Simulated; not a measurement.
## GaP: band edges, effective masses and transport

Wanted: the gap, valleys, effective masses and constant-relaxation-time transport of GaP.

Method: DFT LDA, scalar-relativistic, plane waves, norm-conserving pseudopotentials.

## (1) The starting structure

It takes space group F-43m (No. 216, cubic). The conventional cell has a = 5.451 Å, b = 5.451 Å, c = 5.451 Å, α = 90.00°, β = 90.00°, γ = 90.00°. Nearest to Ga lie 4 P at 2.36 Å. P has 4 Ga at 2.36 Å nearest. Farther neighbours are not listed.

## (2) A first look on a coarse mesh

A cheap first run: it tells metal from semiconductor and sets the mesh and the occupations of what follows.

Contents of input.yaml:

```yaml
crystal:
  lattice:
    - [0.0, 2.72525, 2.72525]
    - [2.72525, 0.0, 2.72525]
    - [2.72525, 2.72525, 0.0]
  atoms:
    - { symbol: Ga, position: [0.0, 0.0, 0.0] }
    - { symbol: P, position: [0.75, 0.75, 0.75] }
kpoints:
  mp_grid: { grid: [6, 6, 6] }
hamiltonian:
  xc: lda
  pseudopotentials: { kind: nc }
scf:
  occupations: { method: gaussian, width: 0.05 }
output:
  forces: true
  stress: true
  eigenvalues: true
```

The run is started by

```sh
> dft run input.yaml --threads 4 --pin off --max-ram 9216MiB --backend cpu --events-out ev --progress --plain --runs-dir out
```

Log:

```text
Engine: dft, aarch64-unknown-linux-gnu
Pseudopotentials: kind: nc
Pseudopotential: Ga, nc, valence charge 13, recommended cutoff 1088.45545 eV (normal), Ga.nc.paw (PseudoDojo's, or run here from an input of PseudoDojo's)
Pseudopotential: P, nc, valence charge 5, recommended cutoff 653.07327 eV (normal), P.nc.paw (PseudoDojo's, or run here from an input of PseudoDojo's)
Functional definition: SPW92
  exchange = slater_x
  correlation = pw_c
Crystal: 2 atoms, lattice volume = 40.481 Å³
Basis set: ecut = 1088.45545 eV, 3287 PW (Γ)
Bands: 13, of which v1, the nominal top of the filled ones, is band 9 counted from 1 (8 counted from 0)
Symmetry: 24 space group operations
Space group: F-43m (ITA 216), of the structure as read, at distance tolerance 3.4e-5 Å
k-points: 16 of 216 (time reversal used)
Non-local potential: Ga, projectors of the file, l = 0: 2, l = 1: 2, l = 2: 2
Non-local potential: P, projectors of the file, l = 0: 2, l = 1: 2, l = 2: 2
Initial density: superposition of atomic densities (chi_scale 0.1, normalization cell, long waves kept (reshape's long-wave potential 0.00 eV rms))
Initial wavefunctions: pseudopotential atomic-orbital guess
Functional: x = slater, c = lda
SCF iter   1: F=—  HF=-2268.209781 eV  |F-HF|=—  |Δ(HF+E_count)|=         —  Δρ=3.82e-2  dr2=6.18e-1  ethr=3.10e-3  ⟨swp⟩=6.2  Hψ=1409  notcnv=0
preconditioner: auto → none  [insulator: Δε(μ)=1.800 eV  Ē_g=15.367 eV  σ=0.050 eV  W_gap=1.00  n_scr=14 (ndim 8)  ℏωp=24.8 eV  f_vac=0.000  D(μ)=0.00/eV (n_scr^D=0)  ε∞_Penn≈3.6]
SCF iter   2: F=—  HF=-2268.040939 eV  |F-HF|=—  |Δ(HF+E_count)|=   1.69e-1  Δρ=1.68e-2  dr2=7.94e-2  ethr=3.10e-3  ⟨swp⟩=2.6  Hψ=424  notcnv=0
SCF iter   3: F=—  HF=-2268.023800 eV  |F-HF|=—  |Δ(HF+E_count)|=   1.71e-2  Δρ=4.80e-3  dr2=7.95e-3  ethr=4.41e-4  ⟨swp⟩=2.8  Hψ=323  notcnv=0
SCF iter   4: F=—  HF=-2268.021786 eV  |F-HF|=—  |Δ(HF+E_count)|=   2.01e-3  Δρ=7.60e-4  dr2=9.11e-5  ethr=4.42e-5  ⟨swp⟩=2.1  Hψ=257  notcnv=0
SCF iter   5: F=—  HF=-2268.021837 eV  |F-HF|=—  |Δ(HF+E_count)|=   5.14e-5  Δρ=1.25e-4  dr2=1.97e-6  ethr=5.06e-7  ⟨swp⟩=2.8  Hψ=370  notcnv=0
SCF iter   6: F=—  HF=-2268.021837 eV  |F-HF|=—  |Δ(HF+E_count)|=   9.42e-8  Δρ=6.28e-5  dr2=6.79e-7  ethr=5.56e-10  ⟨swp⟩=7.8  Hψ=1244  notcnv=0
SCF iter   7: F=-2268.021837 eV  HF=-2268.021837 eV  |F-HF|=4.11e-8  |Δ(HF+E_count)|=   2.94e-7  Δρ=1.61e-5  dr2=4.61e-8  ethr=5.56e-10  ⟨swp⟩=4.0  Hψ=897  notcnv=0
SCF 1 converged in 7 iterations: F = -2268.021837 eV  dr2 = 4.61e-8
SCF converged after 7 iterations
Free energy (F): -2268.021837 eV
Harris-Foulkes:  -2268.021837 eV  (|F-HF|=4.11e-8)
Internal energy: -2268.021837 eV  (E = F + TS)
E sigma→0 (E₀):  -2268.021837 eV
Fermi energy:    8.115331 eV
--- Per-component energies (eV) ---
  E_band       = -55.088664
  E_kinetic    = 1770.596523
  E_local      = -1814.722295  (includes V_loc(G=0)·N_el)
  E_nonlocal   = -1005.955984
  E_hartree    = 710.599442
  E_xc         = -615.894579
  E_vxc        = -426.215120  (∫ρ·V_xc dr)
  E_ewald      = -1312.644944
  E_smearing   = -0.000000  (= −TS)
  E_closure    = 0.000000  (closes the sum)
  Σ components = -2268.021837   (vs F -2268.021837, Δ=0.00e0)
--- Forces (eV/Å), atoms counted from 1 ---
  atom   1  Ga    -0.00000000     0.00000000     0.00000000
  atom   2  P      0.00000000    -0.00000000    -0.00000000
  max |Σ_I F_I| component: 3.70e-17 eV/Å
--- Stress (GPa, compression-positive) ---
       -2.884165       0.000000       0.000000
       -0.000000      -2.884165       0.000000
       -0.000000       0.000000      -2.884165
  P = ⅓ Tr σ = -2.8842 GPa (-28.842 kbar)
--- Band table (eV; the first three rows and the last of 16) ---
  k-point 0: bands = [... 5 lower, -5.1540, 7.3667, 7.3667, 7.3667, 8.9675, 11.1579, 11.1579, 11.1579]
  k-point 1: bands = [... 5 lower, -4.7979, 4.9235, 6.9900, 6.9900, 9.6105, 11.7103, 11.7103, 12.2483]
  k-point 2: bands = [... 5 lower, -3.8459, 2.0902, 6.4499, 6.4499, 9.0928, 12.0912, 12.0912, 14.7742]
  k-point 15: bands = [... 5 lower, -2.0821, 0.6612, 3.9509, 4.0578, 10.7195, 10.8957, 14.7862, 14.8128]
```

It took 0.81 s on 4 threads of Arm Neoverse V2, shared host; peak memory 0.34 GiB.

The column dr2 measures how far the density is from self-consistency, as an energy; F and HF (Harris–Foulkes) agree once it is small.

This step gave:

```yaml
free_energy: -2268.0218 eV
pressure: -2.884 GPa
energy_per_atom: -1134.0109 eV
volume_per_atom: 20.24 Å³
vbm_k: 0, 0, 0
cbm_k: 0, 0, -0.5
gap_on_the_ground_state_mesh: 1.498 eV
direct_gap_on_the_ground_state_mesh: 1.601 eV
```

The cell starts stretched (-2.9 GPa), and the mesh shows a gap of 1.50 eV.

## (3) The cell as tabulated

The cell keeps its given size, so that the results do not carry the functional's error in volume. Symmetry or small forces leave the ions in place.

input.yaml, the sections that differ from step 2:

```yaml
kpoints:
  mp_grid: { grid: [8, 8, 8] }
scf:
  occupations: { method: gaussian, width: 0.02 }
output:
  forces: true
  stress: true
  eigenvalues: true
  populations: true
  write_density: true
  write_potential: true
  elf: true
  volumetric_format: npy
# crystal, hamiltonian: as in step 2
```

Log:

```text
[...]
Crystal: 2 atoms, lattice volume = 40.481 Å³
Basis set: ecut = 1088.45545 eV, 3287 PW (Γ)
Bands: 13, of which v1, the nominal top of the filled ones, is band 9 counted from 1 (8 counted from 0)
Symmetry: 24 space group operations
[...]
k-points: 29 of 512 (time reversal used)
[...]
SCF iter   1: F=—  HF=-2268.221530 eV  |F-HF|=—  |Δ(HF+E_count)|=         —  Δρ=3.79e-2  dr2=6.08e-1  ethr=3.10e-3  ⟨swp⟩=6.4  Hψ=2603  notcnv=0
[...]
SCF iter   7: F=-2268.037233 eV  HF=-2268.037233 eV  |F-HF|=3.89e-8  |Δ(HF+E_count)|=   2.85e-7  Δρ=1.56e-5  dr2=4.36e-8  ethr=5.56e-10  ⟨swp⟩=7.9  Hψ=2481  notcnv=0
SCF 1 converged in 7 iterations: F = -2268.037233 eV  dr2 = 4.36e-8
SCF converged after 7 iterations
Free energy (F): -2268.037233 eV
[...]
Internal energy: -2268.037233 eV  (E = F + TS)
E sigma→0 (E₀):  -2268.037233 eV
Fermi energy:    8.109593 eV
[...]
--- Stress (GPa, compression-positive) ---
       -2.901362       0.000000       0.000000
        0.000000      -2.901362       0.000000
       -0.000000       0.000000      -2.901362
  P = ⅓ Tr σ = -2.9014 GPa (-29.014 kbar)
--- Band table (eV; the first three rows and the last of 29) ---
  k-point 0: bands = [... 5 lower, -5.1592, 7.3598, 7.3598, 7.3598, 8.9630, 11.1560, 11.1560, 11.1560]
  k-point 1: bands = [... 5 lower, -4.9570, 5.6820, 7.1264, 7.1264, 9.6383, 11.5079, 11.5079, 11.7023]
  k-point 2: bands = [... 5 lower, -4.3822, 3.4237, 6.6893, 6.6893, 9.3494, 12.0166, 12.0166, 13.5393]
  k-point 28: bands = [... 5 lower, -2.0652, 0.7153, 3.7437, 3.8913, 11.9582, 12.1250, 13.3270, 13.3710]
--- Löwdin populations: 2 sites ---
  site symbol       q [e]
     0     Ga     12.9251
     1      P      5.0303
  spilling = 0.002478 (of n_electrons = 18.000000)
```

The job ended after 2.1 s (4 threads; peak memory 0.4 GiB).

Numbers from this step:

```yaml
free_energy: -2268.0372 eV
pressure: -2.901 GPa
energy_per_atom: -1134.0186 eV
cbm_k: 0, 0.375, 0.375
gap_on_the_ground_state_mesh: 1.500 eV
direct_gap_on_the_ground_state_mesh: 1.603 eV
```

Electrostatic potential energy in the ac plane of a cell with a along [110], b along [-110] and c along [001] of the cube at fractional y = 0.000, with atoms of Ga and P within 0.2 Å of it. With pseudopotentials it is smooth inside the atoms' cores, unlike the true potential.

Ten even steps from '0' (-69 eV) to '9' (12 eV), each cell a mean:
```
1479999985214799999852
5689999997656899999976
8899999999888999999998
9999999999999999999999
9999999999999999999999
9999999999999999999999
9999999999999999999999
9999999999999999999999
9999888999999998889999
9998534799999985347999
9997200489999972004899
9997200489999972004899
7888534788778885347887
3588888887435888888874
0379999985103799999851
```
Columns run along a (7.7 Å; values clipped at the 3rd and 97th percentile), rows up along c (5.5 Å), edges of the conventional cell, whose origin can differ from the input's. Atoms in or near the plane, at fractional coordinates: Ga at (0.50, 0.00), Ga at (0.00, 0.00), P at (0.75, 0.25), P at (0.25, 0.25).

ELF in the ac plane of a cell with a along [110], b along [-110] and c along [001] of the cube at fractional y = 0.000, with atoms of Ga and P within 0.2 Å of it. It is the smooth field of the valence electrons, not physical close to the nuclei.

Values, 8 rows by 16 columns, each cell a mean:
```
0.29 0.24 0.24 0.21 0.20 0.25 0.21 0.31 0.29 0.24 0.24 0.21 0.20 0.25 0.21 0.31
0.23 0.21 0.12 0.04 0.03 0.08 0.19 0.23 0.23 0.21 0.12 0.04 0.03 0.08 0.19 0.23
0.11 0.07 0.04 0.03 0.03 0.03 0.06 0.10 0.11 0.07 0.04 0.03 0.03 0.03 0.06 0.10
0.02 0.04 0.12 0.26 0.29 0.17 0.06 0.02 0.02 0.04 0.12 0.26 0.29 0.17 0.06 0.02
0.04 0.21 0.52 0.70 0.72 0.60 0.31 0.07 0.04 0.21 0.52 0.70 0.72 0.60 0.31 0.07
0.20 0.53 0.71 0.33 0.22 0.63 0.64 0.28 0.20 0.53 0.71 0.33 0.22 0.63 0.64 0.28
0.25 0.52 0.85 0.59 0.44 0.83 0.68 0.29 0.25 0.52 0.85 0.59 0.44 0.83 0.68 0.29
0.25 0.27 0.54 0.71 0.70 0.66 0.29 0.31 0.25 0.27 0.54 0.71 0.70 0.66 0.29 0.31
```
Columns run along a (7.7 Å), rows up along c (5.5 Å), edges of the conventional cell, whose origin can differ from the input's. Atoms in or near the plane, at fractional coordinates: Ga at (0.50, 0.00), Ga at (0.00, 0.00), P at (0.75, 0.25), P at (0.25, 0.25).

Valence density in the ac plane of a cell with a along [110], b along [-110] and c along [001] of the cube at fractional y = 0.000, with atoms of Ga and P within 0.2 Å of it. It is the smooth field of the valence electrons, not physical close to the nuclei.

Ten steps, logarithmic in the rise over the least value, from '_' (0.02 × 1e0 e/Å³) to '@' (9.87 × 1e0 e/Å³), each cell a mean:
```
@@@@==::........--##@@@@@@==::........--##@@
%%++::..______..::==##%%++::..______..::==##
--::..__________..::----::..__________..::--
....______________........______________....
____________________________________________
____________________________________________
__________....__________________....________
______..::::::..____________..::::::..______
____..::------::..________..::------::..____
__..::--======--::..____..::--======--::..__
....::==--::--==--::......::==--::--==--::..
::::--====::--====--::::::--====::--====--::
++==--============--==++==--============--==
@@##==------------++@@@@##==------------++@@
%%@@++--::::::::--%%@@%%@@++--::::::::--%%@@
```
Columns run along a (7.7 Å), rows up along c (5.5 Å), edges of the conventional cell, whose origin can differ from the input's. Atoms in or near the plane, at fractional coordinates: Ga at (0.50, 0.00), Ga at (0.00, 0.00), P at (0.75, 0.25), P at (0.25, 0.25).

## (4) Bands over the whole zone

Transport needs the bands over the whole zone. They are solved at fixed density on 16×16×16 points, with empty bands.

input.yaml, the sections that differ from step 3:

```yaml
kpoints:
  mp_grid: { grid: [8, 8, 8] }
  band_path:
    path:
      - [[0.0, 0.0, 0.0], [-0.5, -0.5, 0.0], [-0.375, -0.375, 0.25]]
      - [[-0.375, 0.0, 0.375], [0.0, 0.0, 0.0], [0.0, 0.0, 0.5], [-0.5, -0.25, 0.25], [-0.5, -0.5, 0.0]]
    npoints: 8
scf:
  occupations: { method: gaussian, width: 0.01 }
  n_extra_bands: 8
output:
  eigenvalues: true
  boltztrap: { nscf_kmesh: [16, 16, 16] }
checkpoint:
  read: start.run
  write: ck
  compress: false
  write_wavefunctions: false
  write_every: 100000
# crystal, hamiltonian: as in step 3
```

Log:

```text
[...]
Crystal: 2 atoms, lattice volume = 40.481 Å³
Basis set: ecut = 1088.45545 eV, 3287 PW (Γ)
Bands: 17, of which v1, the nominal top of the filled ones, is band 9 counted from 1 (8 counted from 0)
Symmetry: 24 space group operations
[...]
k-points: 29 of 512 (time reversal used)
[...]
Stability of the state it starts from, as read at its close in the unpolarized treatment: not read negative (Ritz values of 1 − χ₀K, real part plus size of imaginary part, from 1.0 to 1.1, by its mixing steps under the symmetry group of the SCF that read it)
[...]
iter 1 solved again at ethr=2.21e-7 eV; its pass at ethr=3.10e-3 eV (dr2=3.97e-5 eV) is discarded
[...]
SCF iter   2: F=-2268.037233 eV  HF=-2268.037233 eV  |F-HF|=6.93e-10  |Δ(HF+E_count)|=   3.66e-8  Δρ=2.19e-6  dr2=1.13e-9  ethr=2.34e-10  ⟨swp⟩=4.0  Hψ=1540  notcnv=0
SCF 1 converged in 2 iterations: F = -2268.037233 eV  dr2 = 1.13e-9
NSCF: frozen V_eff on 50 k-points
[...]
SCF converged after 2 iterations
Free energy (F): -2268.037233 eV
[...]
Internal energy: -2268.037233 eV  (E = F + TS)
E sigma→0 (E₀):  -2268.037233 eV
Fermi energy:    8.109658 eV
[...]
--- Band table (eV; the first three rows and the last of 29) ---
  k-point 0: bands = [... 5 lower, -5.1592, 7.3598, 7.3598, 7.3598, 8.9630, 11.1560, 11.1560, 11.1560, ... 4 higher]
  k-point 1: bands = [... 5 lower, -4.9570, 5.6820, 7.1264, 7.1264, 9.6383, 11.5079, 11.5079, 11.7023, ... 4 higher]
  k-point 2: bands = [... 5 lower, -4.3822, 3.4237, 6.6893, 6.6893, 9.3494, 12.0166, 12.0166, 13.5393, ... 4 higher]
  k-point 28: bands = [... 5 lower, -2.0652, 0.7153, 3.7437, 3.8913, 11.9582, 12.1250, 13.3270, 13.3710, ... 4 higher]
```

It took 8.6 s on 4 threads; peak memory 0.45 GiB.

The electronic bands at the labelled points (eV, zero at the Fermi level of the run; v1 is the highest filled band, c1 the lowest empty one):

```tsv
point	v3	v2	v1	c1	c2	c3	c4
Γ	-0.75	-0.75	-0.75	0.85	3.05	3.05	3.05
halfway	-4.49	-2.45	-2.45	1.30	2.83	5.90	5.90
X	-7.60	-3.46	-3.46	0.76	0.94	9.68	9.68
halfway	-7.55	-4.03	-3.34	0.95	1.88	8.61	8.80
U	-7.39	-4.74	-3.02	1.30	3.94	7.36	7.39
jump to K	-7.39	-4.74	-3.02	1.30	3.94	7.36	7.39
halfway	-5.05	-3.24	-1.42	2.41	4.11	4.17	4.98
Γ	-0.75	-0.75	-0.75	0.85	3.05	3.05	3.05
halfway	-4.69	-1.42	-1.42	1.24	3.91	3.91	5.43
L	-7.46	-1.88	-1.88	0.75	3.89	3.89	7.31
halfway	-7.25	-3.99	-2.71	2.58	3.43	5.61	7.03
W	-7.39	-4.37	-4.22	3.85	4.01	5.22	5.26
halfway	-7.50	-3.95	-3.88	1.89	2.07	7.61	7.71
X	-7.60	-3.46	-3.46	0.76	0.94	9.68	9.68
```

The electronic bands as a text plot (rows in eV, shown from -7.6 to 3.0 only):

```
    2.8 |++  +++                      ++               +    +
    2.4 |  ++   ++      +     +++++                   +
    1.9 |  +++         +    ++     ++                +       +
    1.5 | +   ++  +       ++         +   +++        +         +
    1.1 |+      ++ +++++++            +++   ++++  ++           ++
    0.6 |         ++++                          ++
    0.2 |
   -0.3 |
   -0.7 |*                         ******
   -1.2 | *                      **  *  ****
   -1.6 |  **                 ***  ***      ****
   -2.1 |    *              **                  *****
   -2.5 |  ** **           *     **      **          **
   -2.9 |       **       **        **               *  *
   -3.4 |    *    *******       *          *         *  *      **
   -3.8 |             **      ** **                   *  *   ***
   -4.3 |     **        *                              *  ***
   -4.7 |                *****              *           **
   -5.2 |                       *
   -5.6 |       **                           **
   -6.0 |                     **
   -6.5 |         *         **                 *
   -6.9 |                  *
   -7.4 |          ********                     *****************
         Γ           X  U|K            Γ         L        W     X
```

The path shows an indirect gap of 1.45 eV (valence top at Γ, conduction bottom between Γ and X). The least direct gap is 1.60 eV.

## (5) Locating the extrema

An extremum need not lie on a mesh point. Small steps around each candidate give slope and curvature, and a Newton step moves towards the true extremum.

input.yaml, the sections that differ from step 4:

```yaml
kpoints:
  mp_grid: { grid: [8, 8, 8] }
output:
  eigenvalues: true
  eigenstates:
    kpoints:
      - [0.0, 0.4375, 0.4375]
      - [0.0, 0.464563294, 0.464563294]
      - [0.027063294, 0.4375, 0.464563294]
      - [0.027063294, 0.464563294, 0.4375]
      - [0.019136639, 0.456636639, 0.475773277]
      - [-0.019136639, 0.456636639, 0.4375]
      - [0.019136639, 0.475773277, 0.456636639]
      - [-0.019136639, 0.4375, 0.456636639]
      - [0.038273277, 0.456636639, 0.456636639]
      - [0.0, 0.418363361, 0.456636639]
      - [0.0, 0.410436706, 0.410436706]
      - [-0.027063294, 0.4375, 0.410436706]
      - [-0.027063294, 0.410436706, 0.4375]
      - [-0.019136639, 0.418363361, 0.399226723]
      - [0.019136639, 0.418363361, 0.4375]
      - [-0.019136639, 0.399226723, 0.418363361]
      - [0.019136639, 0.4375, 0.418363361]
      - [-0.038273277, 0.418363361, 0.418363361]
      - [0.0, 0.456636639, 0.418363361]
# crystal, hamiltonian, scf, checkpoint: as in step 4
```

Log:

```text
[...]
Crystal: 2 atoms, lattice volume = 40.481 Å³
Basis set: ecut = 1088.45545 eV, 3287 PW (Γ)
Bands: 17, of which v1, the nominal top of the filled ones, is band 9 counted from 1 (8 counted from 0)
Symmetry: 24 space group operations
[...]
k-points: 29 of 512 (time reversal used)
[...]
SCF iter   2: F=-2268.037233 eV  HF=-2268.037233 eV  |F-HF|=6.93e-10  |Δ(HF+E_count)|=   3.66e-8  Δρ=2.19e-6  dr2=1.13e-9  ethr=2.34e-10  ⟨swp⟩=4.0  Hψ=1540  notcnv=0
SCF 1 converged in 2 iterations: F = -2268.037233 eV  dr2 = 1.13e-9
[...]
SCF converged after 2 iterations
Free energy (F): -2268.037233 eV
[...]
Internal energy: -2268.037233 eV  (E = F + TS)
E sigma→0 (E₀):  -2268.037233 eV
Fermi energy:    8.109658 eV
[...]
--- Band table (eV; the first three rows and the last of 29) ---
  k-point 0: bands = [... 5 lower, -5.1592, 7.3598, 7.3598, 7.3598, 8.9630, 11.1560, 11.1560, 11.1560, ... 4 higher]
  k-point 1: bands = [... 5 lower, -4.9570, 5.6820, 7.1264, 7.1264, 9.6383, 11.5079, 11.5079, 11.7023, ... 4 higher]
  k-point 2: bands = [... 5 lower, -4.3822, 3.4237, 6.6893, 6.6893, 9.3494, 12.0166, 12.0166, 13.5393, ... 4 higher]
  k-point 28: bands = [... 5 lower, -2.0652, 0.7153, 3.7437, 3.8913, 11.9582, 12.1250, 13.3270, 13.3710, ... 4 higher]
```

Run time: 2.3 s. Hardware: 4 threads; peak memory 0.4 GiB.

## (6) Search between mesh points

input.yaml, the sections that differ from step 5:

```yaml
output:
  eigenvalues: true
  eigenstates:
    kpoints:
      - [0.0, 0.427928957, 0.427928957]
      - [0.0, 0.436950055, 0.436950055]
      - [0.009021098, 0.427928957, 0.436950055]
      - [0.009021098, 0.436950055, 0.427928957]
      - [0.00637888, 0.434307836, 0.440686716]
      - [-0.00637888, 0.434307836, 0.427928957]
      - [0.00637888, 0.440686716, 0.434307836]
      - [-0.00637888, 0.427928957, 0.434307836]
      - [0.012757759, 0.434307836, 0.434307836]
      - [0.0, 0.421550077, 0.434307836]
      - [0.0, 0.418907859, 0.418907859]
      - [-0.009021098, 0.427928957, 0.418907859]
      - [-0.009021098, 0.418907859, 0.427928957]
      - [-0.00637888, 0.421550077, 0.415171198]
      - [0.00637888, 0.421550077, 0.427928957]
      - [-0.00637888, 0.415171198, 0.421550077]
      - [0.00637888, 0.427928957, 0.421550077]
      - [-0.012757759, 0.421550077, 0.421550077]
      - [0.0, 0.434307836, 0.421550077]
# crystal, kpoints, hamiltonian, scf, checkpoint: as in step 5
```

Log:

```text
[...]
Crystal: 2 atoms, lattice volume = 40.481 Å³
Basis set: ecut = 1088.45545 eV, 3287 PW (Γ)
Bands: 17, of which v1, the nominal top of the filled ones, is band 9 counted from 1 (8 counted from 0)
Symmetry: 24 space group operations
[...]
k-points: 29 of 512 (time reversal used)
[...]
--- Band table (eV; the first three rows and the last of 29) ---
  k-point 0: bands = [... 5 lower, -5.1592, 7.3598, 7.3598, 7.3598, 8.9630, 11.1560, 11.1560, 11.1560, ... 4 higher]
  k-point 1: bands = [... 5 lower, -4.9570, 5.6820, 7.1264, 7.1264, 9.6383, 11.5079, 11.5079, 11.7023, ... 4 higher]
  k-point 2: bands = [... 5 lower, -4.3822, 3.4237, 6.6893, 6.6893, 9.3494, 12.0166, 12.0166, 13.5393, ... 4 higher]
  k-point 28: bands = [... 5 lower, -2.0652, 0.7153, 3.7437, 3.8913, 11.9582, 12.1250, 13.3270, 13.3710, ... 4 higher]
[key lines of the parts left out:]
SCF converged after 2 iterations
Free energy (F): -2268.037233 eV
Fermi energy:    8.109658 eV
```

It took 2.3 s on 4 threads; peak memory 0.4 GiB; 8.6 s of CPU time.

(Continued in part 2 of 2.)

[Launcher and loader lines and one remark on files are left out of these logs.]

[Logs are printed without paths, hosts, clocks, repeated set-up lines and the standing remarks that a program may print on its own settings, such as how far it seeks lower states.]

[Hosts, paths, dates, database ids (printed as entryN), source tags and the programs' standing remarks are cut or masked in the printed files.]
